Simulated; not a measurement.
# Quasiparticle gap of SnS2 (P6_3mc)

Wanted: the gap of SnS2 (P6_3mc) with a many-body correction, and the time that it takes.

Program: an electronic-structure code. Level of theory: LDA, then G0W0 on it, plane waves, PAW. Results are calculated unless marked as measured.

**1. Set-up**

The structure is hexagonal, space group P6_3mc (No. 186). The conventional cell has a = 3.676 Å, b = 3.676 Å, c = 12.339 Å, α = 90.00°, β = 90.00°, γ = 120.00°. Nearest to Sn lie 6 S at 2.58 Å. S has 3 Sn at 2.58 Å nearest. S has 3 Sn at 2.58 Å nearest. Farther neighbours and most contacts between anions are not listed.

The cell and positions are those that the Materials Project relaxed with its own functionals (PBE, PBE+U or r2SCAN), kept fixed. This is not the form that SnS2 usually takes at ambient conditions. The default PAW set here is soft_2. Its files were made with PBE.

**2. The LDA band structure**

Levels along a band path and on the mesh show where this functional puts the band edges.

This step: DFT, LDA, plane waves, PAW.

Input file input.yaml:

```yaml
crystal:
  lattice:
    - [3.6758468805, 0.0, 0.0]
    - [-1.8379234402, 3.1833767789, 0.0]
    - [0.0, 0.0, 12.33894862]
  atoms:
    - { symbol: Sn, position: [0.33333333, 0.66666667, 0.62501007] }
    - { symbol: Sn, position: [0.66666667, 0.33333333, 0.12501007] }
    - { symbol: S, position: [0.66666667, 0.33333333, 0.74340412] }
    - { symbol: S, position: [0.33333333, 0.66666667, 0.24340412] }
    - { symbol: S, position: [0.0, 0.0, 0.00658781] }
    - { symbol: S, position: [0.0, 0.0, 0.50658781] }
kpoints:
  mp_grid: { grid: [12, 12, 2] }
  band_path:
    path:
      - [[0.0, 0.0, 0.0], [0.5, 0.0, 0.0], [0.33333333, 0.33333333, 0.0], [0.0, 0.0, 0.0], [0.0, 0.0, 0.5], [0.5, 0.0, 0.5], [0.33333333, 0.33333333, 0.5], [0.0, 0.0, 0.5]]
      - [[0.5, 0.0, 0.5], [0.5, 0.0, 0.0]]
      - [[0.33333333, 0.33333333, 0.5], [0.33333333, 0.33333333, 0.0]]
    npoints: 10
hamiltonian:
  xc: lda
scf:
  occupations: { method: fermi_dirac, width: 0.02 }
  n_extra_bands: 6
output:
  eigenvalues: true
```

Command:

```
$ dft run input.yaml --threads 16 --pin off --max-ram 82944MiB --backend cuda --events-out ev --progress --plain --runs-dir out --devices 1 --max-vram 78GiB
```

Numbers of over 12 decimals in the logs are rounded to 6 here.

The log of the run:

```text
scf.n_extra_bands = 6 over 26 filled bands (N_el = 52.0): the run solves 32 bands
GPUs: using 1 of 1 available (devices: 1).
Engine: dft, aarch64-unknown-linux-gnu
Pseudopotentials: kind: paw
Pseudopotential: Sn, paw, valence charge 14, recommended cutoff 420 eV (normal), Sn.paw
Pseudopotential: S, paw, valence charge 6, recommended cutoff 420 eV (normal), S.paw
Functional definition: SPW92
  exchange = slater_x
  correlation = pw_c
device memory: the entry about to start is reckoned to put 3.2 GiB on a device that reports 168.1 GiB free (of which the cap on the GPU budget leaves the run 78.0 GiB)
GPU FFT provider: cuFFT
GPU libraries: cuBLAS 13.8.1, cuFFT 12.4.0, cuSOLVER 12.3.2
GPU matrix products: emulated (plane waves: as basis.precision tells), large ones in fixed point in workspaces of 1.00 GiB
Crystal: 6 atoms, lattice volume = 144.386 Å³
Basis set: ecut = 420 eV, 2837 PW (Γ)
Bands: 32, of which v1, the nominal top of the filled ones, is band 26 counted from 1 (25 counted from 0)
Symmetry: 12 space group operations
Space group: P63mc (ITA 186), of the structure as read, at distance tolerance 5.2e-5 Å
k-points: 38 of 288
Non-local potential: Sn, projectors of the file, l = 0: 2, l = 1: 2, l = 2: 2, l = 3: 2
Non-local potential: S, projectors of the file, l = 0: 2, l = 1: 2, l = 2: 2
PAW form: soft (Blöchl's): semilocal exchange-correlation on the pseudo side does not see the compensation charge
PAW frozen core: Sn, regenerated for the run's functional, and the local potential with it (the file was generated under x = pbe(κ = 0.804, μ = 0.219515), c = pbe(β = 0.066725))
PAW frozen core: S, regenerated for the run's functional, and the local potential with it (the file was generated under x = pbe(κ = 0.804, μ = 0.219515), c = pbe(β = 0.066725))
PAW one-centre angular grid: Sn, 590 points (default); XC on 64 Gauss nodes
PAW one-centre angular grid: S, 110 points (default); XC on 64 Gauss nodes
Initial density: superposition of atomic densities (neutral atoms: chi_scale 0, normalization atom), corrected by the library's trained network
Initial wavefunctions: pseudopotential atomic-orbital guess
GPU buffer pool allocated for 56250 grid points (all kernels)
GPU transforms: local potential and band sums: pruned to the plane-wave sphere, on 25×25×90
Functional: x = slater, c = lda
SCF iter   1: F=—  HF=-15239.538708 eV  |F-HF|=—  |Δ(HF+E_count)|=         —  Δρ=7.50e-3  dr2=8.23e-2  ethr=1.77e-3  ⟨swp⟩=7.6  Hψ=5714  notcnv=0
preconditioner: auto → Resta (q_TF=auto, 2.301 Å⁻¹)  ε∞=3.1  [insulator: Δε(μ)=1.178 eV  Ē_g=15.340 eV  σ=0.020 eV  W_gap=1.00  n_scr=38 (ndim 8)  ℏωp=22.3 eV  f_vac=0.051  D(μ)=0.00/eV (n_scr^D=0)  ε∞_Penn≈3.1]
SCF iter   2: F=—  HF=-15239.517106 eV  |F-HF|=—  |Δ(HF+E_count)|=   2.16e-2  Δρ=3.27e-3  dr2=1.04e-2  ethr=1.58e-4  ⟨swp⟩=2.9  Hψ=2101  notcnv=0  defer=76
SCF iter   3: F=—  HF=-15239.514117 eV  |F-HF|=—  |Δ(HF+E_count)|=   2.99e-3  Δρ=7.26e-4  dr2=6.69e-4  ethr=2.01e-5  ⟨swp⟩=2.0  Hψ=2280  notcnv=0  defer=76
SCF iter   4: F=—  HF=-15239.514050 eV  |F-HF|=—  |Δ(HF+E_count)|=   6.69e-5  Δρ=1.82e-4  dr2=6.27e-5  ethr=1.29e-6  ⟨swp⟩=3.0  Hψ=2373  notcnv=0  defer=76
SCF iter   5: F=—  HF=-15239.514090 eV  |F-HF|=—  |Δ(HF+E_count)|=   3.97e-5  Δρ=4.37e-5  dr2=3.88e-6  ethr=1.21e-7  ⟨swp⟩=3.0  Hψ=2305  notcnv=0  defer=76
SCF iter   6: F=—  HF=-15239.514092 eV  |F-HF|=—  |Δ(HF+E_count)|=   1.74e-6  Δρ=9.26e-6  dr2=1.85e-7  ethr=7.47e-9  ⟨swp⟩=2.1  Hψ=1737  notcnv=0  defer=76
SCF iter   7: F=-15239.514092 eV  HF=-15239.514092 eV  |F-HF|=4.12e-8  |Δ(HF+E_count)|=   4.38e-8  Δρ=4.21e-6  dr2=5.58e-8  ethr=1.92e-10  ⟨swp⟩=8.1  Hψ=3543  notcnv=0
SCF 1 converged in 7 iterations: F = -15239.514092 eV  dr2 = 5.58e-8
  greatest PAW one-centre occupation: 0.994 electrons in one spin orbital (limit 2), on the Sn atom at site 1 (counted from 0), in its partial waves of l = 2
device memory: the entry about to start is reckoned to put 4.8 GiB on a device that reports 168.1 GiB free (of which the cap on the GPU budget leaves the run 78.0 GiB)
NSCF: frozen V_eff on 93 k-points, pencils in batches of 32, up to order 144
SCF converged after 7 iterations
Free energy (F): -15239.514092 eV
Harris-Foulkes:  -15239.514092 eV  (|F-HF|=4.12e-8)
Internal energy: -15239.514092 eV  (E = F + TS)
E sigma→0 (E₀):  -15239.514092 eV
Fermi energy:    6.005497 eV
--- Per-component energies (eV) ---
  E_band       = -288.369048
  E_kinetic    = 803.342925
  E_local      = -3521.019931  (includes V_loc(G=0)·N_el)
  E_nonlocal   = 66.382727
  E_hartree    = 1828.212449
  E_xc         = -1138.294730
  E_vxc        = -543.077756  (∫ρ·V_xc dr)
  E_paw        = -10276.586857  (= ΣΔE_a)
  E_vpaw       = -750.419389  (= ΣTr[D̂ρ^β])
  E_aug_tail   = 0.000005  (compensation charges beyond the density's cutoff)
  E_ewald      = -3003.013266
  E_core_change = 1.462587  (= ΣΔE_core)
  E_smearing   = -0.000000  (= −TS)
  E_closure    = 0.000000  (closes the sum)
  Σ components = -15239.514092   (vs F -15239.514092, Δ=0.00e0)
--- Band table (eV; the first three rows and the last of 38) ---
  k-point 0: bands = [... 22 lower, 5.1580, 5.2331, 5.2331, 5.3185, 7.1333, 8.1528, 8.8777, 8.9589, ... 2 higher]
  k-point 1: bands = [... 22 lower, 5.1983, 5.1983, 5.1983, 5.1983, 7.7412, 7.7412, 8.9175, 8.9175, ... 2 higher]
  k-point 2: bands = [... 22 lower, 4.9188, 5.2263, 5.3164, 5.3228, 7.5997, 8.2769, 9.2963, 9.3672, ... 2 higher]
  k-point 37: bands = [... 22 lower, 4.6925, 4.6925, 4.6943, 4.6943, 7.9008, 7.9008, 11.3809, 11.3809, ... 2 higher]
```

It took 1.4 s on 1 × NVIDIA GB200 (shared by 2 runs) with 16 threads of Arm Neoverse V2, shared host; peak memory 1.1 GiB.

This step gave:

```
filled bands         : 26
gap                  : 1.213 eV
valence top at       : k = (0.133, 0.133, 0.000)
conduction bottom at : M
least direct gap     : 1.438 eV
```

Over mesh and path the gap is 1.213 eV, from k = (0.133, 0.133, 0.000) to k = (0.500, 0.000, 0.000). The least direct gap found is 1.438 eV, at k = (0.500, 0.000, 0.000). On the 12×12×2 mesh alone the same run gives 1.228 eV, so that mesh misses an edge of LDA: 1.228 − 1.213 = +0.015 eV.

The electronic bands at the labelled points (eV, zero at the top of the highest nominally filled band):

```tsv
point	band 23	band 24	band 25	band 26	band 27	band 28	band 29	band 30
Γ	-0.23	-0.15	-0.15	-0.07	1.75	2.77	3.49	3.57
halfway	-1.12	-0.22	-0.10	-0.06	2.27	2.51	4.47	4.98
M	-0.73	-0.43	-0.31	-0.22	1.21	1.52	4.39	4.67
halfway	-0.95	-0.84	-0.42	-0.36	2.10	2.26	5.39	5.61
K	-1.05	-0.73	-0.73	-0.33	2.59	2.59	5.45	5.87
halfway	-1.00	-0.72	-0.67	-0.02	2.61	2.82	5.26	5.44
Γ	-0.23	-0.15	-0.15	-0.07	1.75	2.77	3.49	3.57
halfway	-0.21	-0.21	-0.16	-0.16	1.97	2.66	3.50	3.56
A	-0.19	-0.19	-0.19	-0.19	2.36	2.36	3.53	3.53
halfway	-0.49	-0.49	-0.14	-0.14	2.39	2.39	4.73	4.73
L	-0.61	-0.61	-0.33	-0.33	1.44	1.44	4.48	4.48
halfway	-0.86	-0.86	-0.46	-0.46	2.20	2.20	5.50	5.50
H	-0.69	-0.69	-0.69	-0.69	2.52	2.52	6.00	6.00
halfway	-1.00	-1.00	-0.20	-0.20	2.72	2.72	5.25	5.25
A	-0.19	-0.19	-0.19	-0.19	2.36	2.36	3.53	3.53
jump to L	-0.61	-0.61	-0.33	-0.33	1.44	1.44	4.48	4.48
halfway	-0.72	-0.41	-0.40	-0.25	1.29	1.51	4.41	4.60
M	-0.73	-0.43	-0.31	-0.22	1.21	1.52	4.39	4.67
jump to H	-0.69	-0.69	-0.69	-0.69	2.52	2.52	6.00	6.00
halfway	-0.95	-0.71	-0.71	-0.44	2.55	2.55	5.63	5.93
K	-1.05	-0.73	-0.73	-0.33	2.59	2.59	5.45	5.87
```

**3. One-shot GW**

G0W0 replaces the xc potential by a self-energy built once from the orbitals of the start. Levels are corrected in the window of bands that the input names, at points of the mesh.

This step: G0W0 on LDA, plane waves, PAW.

Input file input.yaml:

```yaml
crystal:
  lattice:
    - [3.6758468805, 0.0, 0.0]
    - [-1.8379234402, 3.1833767789, 0.0]
    - [0.0, 0.0, 12.33894862]
  atoms:
    - { symbol: Sn, position: [0.33333333, 0.66666667, 0.62501007] }
    - { symbol: Sn, position: [0.66666667, 0.33333333, 0.12501007] }
    - { symbol: S, position: [0.66666667, 0.33333333, 0.74340412] }
    - { symbol: S, position: [0.33333333, 0.66666667, 0.24340412] }
    - { symbol: S, position: [0.0, 0.0, 0.00658781] }
    - { symbol: S, position: [0.0, 0.0, 0.50658781] }
kpoints:
  mp_grid: { grid: [12, 12, 2] }
hamiltonian:
  xc: lda
  pseudopotentials: { kind: paw, source: dft }
scf:
  occupations: { method: fixed }
gw:
  n_empty_bands: 485
  ecut_chi: 130.0
  qp_bands: [v2, c2]
  qp_kpoints: band_edges
  screening: { model: contour_deformation }
```

The log of the run:

```text
GPUs: using 1 of 1 available (devices: 1).
[...]
Crystal: 6 atoms, lattice volume = 144.386 Å³
Basis set: ecut = 640 eV, 5361 PW (Γ)
Bands: 41, of which v1, the nominal top of the filled ones, is band 34 counted from 1 (33 counted from 0)
Symmetry: 12 space group operations
[...]
k-points: 38 of 288
[...]
SCF iter   1: F=—  HF=-22641.895457 eV  |F-HF|=—  |Δ(HF+E_count)|=         —  Δρ=3.14e-2  dr2=2.02e0  ethr=3.10e-3  ⟨swp⟩=5.0  Hψ=5482  notcnv=0  defer=190
[...]
SCF iter   9: F=-22641.286353 eV  HF=-22641.286353 eV  |F-HF|=1.70e-9  |Δ(HF+E_count)|=   4.36e-8  Δρ=2.00e-6  dr2=1.03e-8  ethr=1.47e-10  ⟨swp⟩=11.9  Hψ=6037  notcnv=0
SCF 1 converged in 9 iterations: F = -22641.286353 eV  dr2 = 1.03e-8
[...]
NSCF: frozen V_eff on 38 k-points, pencils in batches of 32, up to order 164
the band table was solved once the SCF had ended and its energy, with any forces and stress, was formed, with the checks that follow a solve (6757 applications of the Hamiltonian). They found nothing against the state; the energy, forces and stress were not computed again (output.eigenvalues in the input reference)
concurrent solve slots: 13 of 16 are kept, ahead of what memory takes: no pass of the eigensolver takes more rounds on 13
[...]
NSCF: frozen V_eff on 38 k-points
G₀W₀ screening: q 1/38
[... further progress lines ...]
SCF converged after 9 iterations
[...]
22    36      8.0250   -11.0018    -3.5230   -15.0675  0.7638     8.5718     8.5676  root
    23    33      5.8127   -17.8685     1.9857   -15.4277  0.7268     5.3525     5.3576  root
    23    34      5.8127   -17.8685     1.9857   -15.4277  0.7268     5.3525     5.3576  root
    23    35      7.9437   -11.0837    -3.4273   -15.0332  0.7642     8.4695     8.4660  root
    23    36      7.9437   -11.0837    -3.4273   -15.0332  0.7642     8.4695     8.4660  root
    24    33      5.5321   -17.5501     2.1222   -14.9622  0.7226     5.0599     5.0663  root
    24    34      6.1884   -18.2548     2.0483   -15.7183  0.7296     5.6951     5.7003  root
    24    35      8.8207   -11.7108    -3.7586   -16.0504  0.7510     9.4085     9.4017  root
    24    36      9.0272   -11.8506    -3.8883   -16.3285  0.7458     9.6252     9.6167  root
    25    33      6.0092   -18.1144     2.0546   -15.5803  0.7281     5.5243     5.5297  root
    25    34      6.0092   -18.1144     2.0546   -15.5803  0.7281     5.5243     5.5297  root
    25    35      8.9254   -11.7909    -3.8247   -16.2017  0.7484     9.5190     9.5115  root
    25    36      8.9254   -11.7909    -3.8247   -16.2017  0.7484     9.5190     9.5115  root
    26    33      5.6861   -17.7262     2.1707   -15.0674  0.7234     5.1913     5.1980  root
    26    34      6.0700   -18.1081     2.0706   -15.5494  0.7281     5.5763     5.5818  root
    26    35      8.6117   -11.4787    -3.6851   -15.7324  0.7537     9.1863     9.1802  root
    26    36      8.8501   -11.6684    -3.8091   -16.0525  0.7480     9.4322     9.4250  root
    27    33      6.0057   -18.1317     2.0726   -15.5748  0.7275     5.5159     5.5214  root
    27    34      6.0057   -18.1317     2.0726   -15.5748  0.7275     5.5159     5.5214  root
    27    35      8.7375   -11.5909    -3.7513   -15.9151  0.7507     9.3169     9.3103  root
    27    36      8.7375   -11.5909    -3.7513   -15.9151  0.7507     9.3169     9.3103  root
    28    33      5.7538   -17.8654     2.1362   -15.2456  0.7238     5.2640     5.2702  root
    28    34      5.9030   -17.9872     2.1212   -15.3763  0.7257     5.4073     5.4133  root
    28    35      8.3872   -11.2321    -3.5899   -15.3699  0.7576     8.9402     8.9351  root
    28    36      8.5920   -11.4415    -3.7194   -15.7280  0.7527     9.1652     9.1590  root
    29    33      5.8795   -17.9677     2.0909   -15.3948  0.7259     5.3918     5.3976  root
    29    34      5.8795   -17.9677     2.0909   -15.3948  0.7259     5.3918     5.3976  root
    29    35      8.5031   -11.3831    -3.6508   -15.5903  0.7548     9.0650     9.0594  root
    29    36      8.5031   -11.3831    -3.6508   -15.5903  0.7548     9.0650     9.0594  root
    30    33      5.7879   -17.9884     2.1073   -15.4028  0.7242     5.3037     5.3097  root
    30    34      5.8449   -18.0211     2.1517   -15.3775  0.7244     5.3468     5.3531  root
    30    35      8.3025   -11.1422    -3.5438   -15.2210  0.7591     8.8420     8.8375  root
    30    36      8.4694   -11.3583    -3.6895   -15.6172  0.7546     9.0446     9.0387  root
    31    33      5.7462   -17.7560     2.0966   -15.1837  0.7244     5.2645     5.2706  root
    31    34      5.7462   -17.7560     2.0966   -15.1837  0.7244     5.2645     5.2706  root
    31    35      8.4050   -11.3304    -3.6034   -15.4822  0.7562     8.9586     8.9534  root
    31    36      8.4050   -11.3304    -3.6034   -15.4822  0.7562     8.9586     8.9534  root
    32    33      5.8107   -17.9183     2.1405   -15.2893  0.7245     5.3160     5.3222  root
    32    34      5.8672   -17.8729     2.1245   -15.2600  0.7252     5.3727     5.3788  root
    32    35      8.6886   -11.4377    -3.7515   -15.7675  0.7509     9.2734     9.2669  root
[...]
34    33      5.6748   -17.7853     2.1905   -15.1069  0.7215     5.1803     5.1870  root
    34    34      5.8503   -18.0320     2.1038   -15.4467  0.7249     5.3630     5.3688  root
    34    35      8.6900   -11.3337    -3.7605   -15.6680  0.7510     9.2702     9.2638  root
    34    36      8.7744   -11.4645    -3.7896   -15.8275  0.7486     9.3545     9.3477  root
    35    33      5.7355   -17.8410     2.1532   -15.2025  0.7230     5.2438     5.2502  root
    35    34      5.7355   -17.8410     2.1532   -15.2025  0.7230     5.2438     5.2502  root
    35    35      8.6947   -11.2478    -3.7600   -15.5793  0.7516     9.2725     9.2661  root
    35    36      8.6947   -11.2478    -3.7600   -15.5793  0.7516     9.2725     9.2661  root
    36    33      5.4742   -17.5491     2.2292   -14.8399  0.7180     4.9867     4.9943  root
    36    34      5.8721   -18.0915     2.0931   -15.5189  0.7251     5.3869     5.3926  root
    36    35      8.7947   -11.3520    -3.8163   -15.7469  0.7487     9.3803     9.3733  root
    36    36      8.7947   -11.3520    -3.8163   -15.7469  0.7487     9.3803     9.3733  root
```

Run time: 4.7 min. Hardware: 1 × NVIDIA GB200 (shared by 2 runs) with 16 threads; peak memory 4.8 GiB; 12 min of CPU time.

Numbers from this step:

```
bands summed                                    : 519
RPA ε∞ on this mesh (eigenvalues)               : 5.001, 8.022, 8.022
plane waves in the screening matrix             : 497
q-points in the mesh                            : 288
G0W0 gap over the corrected points              : 2.151 eV
k of the valence top                            : 0, 0.1667, 0
k of the conduction bottom                      : 0, -0.5, 0
starting gap on the mesh                        : 1.230 eV
Z at the valence top                            : 0.7340
Z at the conduction bottom                      : 0.7721
least direct G0W0 gap over the corrected points : 2.374 eV
```

Over 37 of 38 irreducible mesh points the G0W0 gap is 2.151 eV, from k = (0.000, 0.167, 0.000) to k = (0.000, -0.500, 0.000). The LDA gap of this run on the mesh is 1.230 eV. Other states bound it: the two that bound the G0W0 gap lie 1.238 eV apart in LDA, so state for state the correction is 2.151 − 1.238 = +0.913 eV, while gap against gap it is 2.151 − 1.230 = +0.921 eV. The start of this run differs from the step before in files (soft_2 PAW and hard PAW) and plane-wave cutoff (420 eV and 640 eV).

Labels follow the order of the start: v1 is the top filled band, c1 the lowest empty one; levels that stay degenerate share a row, the window can cut a multiplet, doubted levels are not marked in this list, bands outside the window were not corrected, and the list may be a part of the corrected levels. The levels before and after the correction (eV, zero at the valence-band top of each column):

```tsv
	conduction bottom	valence top
Kohn-Sham	1.23	0.00
G0W0	2.15	0.00
```

```tsv
	level	occupation	energy (eV)
Kohn-Sham	(0 0.167 0) v2	2	-0.050
Kohn-Sham	(0 0.167 0) v1	2	-0.008
Kohn-Sham	(0 0.167 0) c1	0	2.707
Kohn-Sham	(0 0.167 0) c2	0	2.826
Kohn-Sham	(0 -0.5 0) v2	2	-0.291
Kohn-Sham	(0 -0.5 0) v1	2	-0.209
Kohn-Sham	(0 -0.5 0) c1	0	1.230
Kohn-Sham	(0 -0.5 0) c2	0	1.533
G0W0	(0 0.167 0) v2	2	-0.140
G0W0	(0 0.167 0) v1	2	0.000
G0W0	(0 0.167 0) c1	0	3.695
G0W0	(0 0.167 0) c2	0	3.822
G0W0	(0 -0.5 0) v2	2	-0.378
G0W0	(0 -0.5 0) v1	2	-0.224
G0W0	(0 -0.5 0) c1	0	2.151
G0W0	(0 -0.5 0) c2	0	2.476
```

The parts of the quasiparticle energy for the two states that bound the G0W0 gap, in eV on the run's own scale (QP = start + Σx + Σc − Vxc, with Σc at the quasiparticle energy):

```tsv
edge	k	band	start	Σx	Σc	Vxc	Z	QP
valence top	(0.000, 0.167, 0.000)	34	6.182	−18.199	1.688	−16.108	0.734	5.779
conduction bottom	(0.000, -0.500, 0.000)	35	7.420	−10.462	−3.302	−14.274	0.772	7.930
```

**4. The runs together**

Each gap is the least one over the points named; times are wall times on shared hosts, not benchmarks. A G0W0 time includes the run's own self-consistent start. Symmetry makes (0.500, 0.000, 0.000) and (0.000, -0.500, 0.000) one point.

```tsv
level	mesh	files, cutoff	bands summed, screening	points	gap (eV)	valence top	conduction bottom	least direct gap (eV)	time
LDA	12×12×2	soft_2 PAW, 420 eV	-	mesh and path	1.213	(0.133, 0.133, 0.000)	(0.500, 0.000, 0.000)	1.438	1.4 s
G0W0@LDA	12×12×2	hard PAW, 640 eV	519, 130 eV	37 of 38 irreducible mesh points	2.151	(0.000, 0.167, 0.000)	(0.000, -0.500, 0.000)	2.374	4.7 min
```

**5. Results**

```json
{"LDA gap over mesh and path": "1.213 eV, from k = (0.133, 0.133, 0.000) to k = (0.500, 0.000, 0.000)", "G0W0@LDA gap over 37 of 38 irreducible mesh points": "2.151 eV, from k = (0.000, 0.167, 0.000) to k = (0.000, -0.500, 0.000)", "GW settings": "12×12×2 mesh, 485 empty bands, screening to 130 eV, hard PAW files", "known limits": "finite bands, screening cutoff and k mesh; no spin-orbit coupling in G0W0"}
```

What this shows: Over 37 of 38 irreducible mesh points the G0W0 gap is 2.151 eV, from k = (0.000, 0.167, 0.000) to k = (0.000, -0.500, 0.000). The LDA gap of this run on the mesh is 1.230 eV. Other states bound it: the two that bound the G0W0 gap lie 1.238 eV apart in LDA, so state for state the correction is 2.151 − 1.238 = +0.913 eV, while gap against gap it is 2.151 − 1.230 = +0.921 eV. The valence state moves by 5.779 − 6.182 = −0.403 eV and the conduction state by 7.930 − 7.420 = +0.510 eV, on the run's own scale; how far single levels stand from their limit in bands is not shown. Over mesh and path, LDA puts the valence top at k = (0.133, 0.133, 0.000), where no G0W0 correction was computed. The G0W0 gap over the whole zone is therefore not known from this run; at its settings it can only be equal to or under the 2.151 eV found, and no correction is carried over from another point. For the start itself the gap is 1.213 eV over mesh and path and 1.230 eV on the mesh of the G0W0 run, in runs that differ in files (soft_2 PAW and hard PAW) and plane-wave cutoff (420 eV and 640 eV). No second run with other bands and screening cutoff is shown, so the distance to the basis limit is not known. The G0W0 runs are scalar-relativistic. No pair of G0W0 runs that differ in the mesh alone is shown (12×12×2 is a supercell whose nearest images lie 25 Å apart), so the error from the mesh is not known here. G0W0 is shown with one set of atomic data (hard PAW), so the error from the files is not known here.

[Paths, hosts, dates, memory and timing lines, banners, echoed tables and standing remarks are left out of the program output.]

[Logs are printed without paths, hosts, clocks, repeated set-up lines and the standing remarks that a program may print on its own settings, such as how far it seeks lower states.]

[Runs of the session that timed out or met a known fault of the program may be left out.]

[Cells called generated may have been cut or substituted from an entry of the Crystallography Open Database or the Materials Project.]

[Hosts, paths, dates, database ids (printed as entryN), source tags and the programs' standing remarks are cut or masked in the printed files.]

[Where an RPA ε∞ is given, it is that of the G0W0 mesh and is not shown converged in it. Names of k-points follow the symmetry that the program found, which can be lower than the space group named. Band edges on a path are those of the sampled points; other points can move an edge, and change direct to indirect where valleys lie close.]

[Hybrid gaps are those of their k-mesh and are not shown converged in it.]
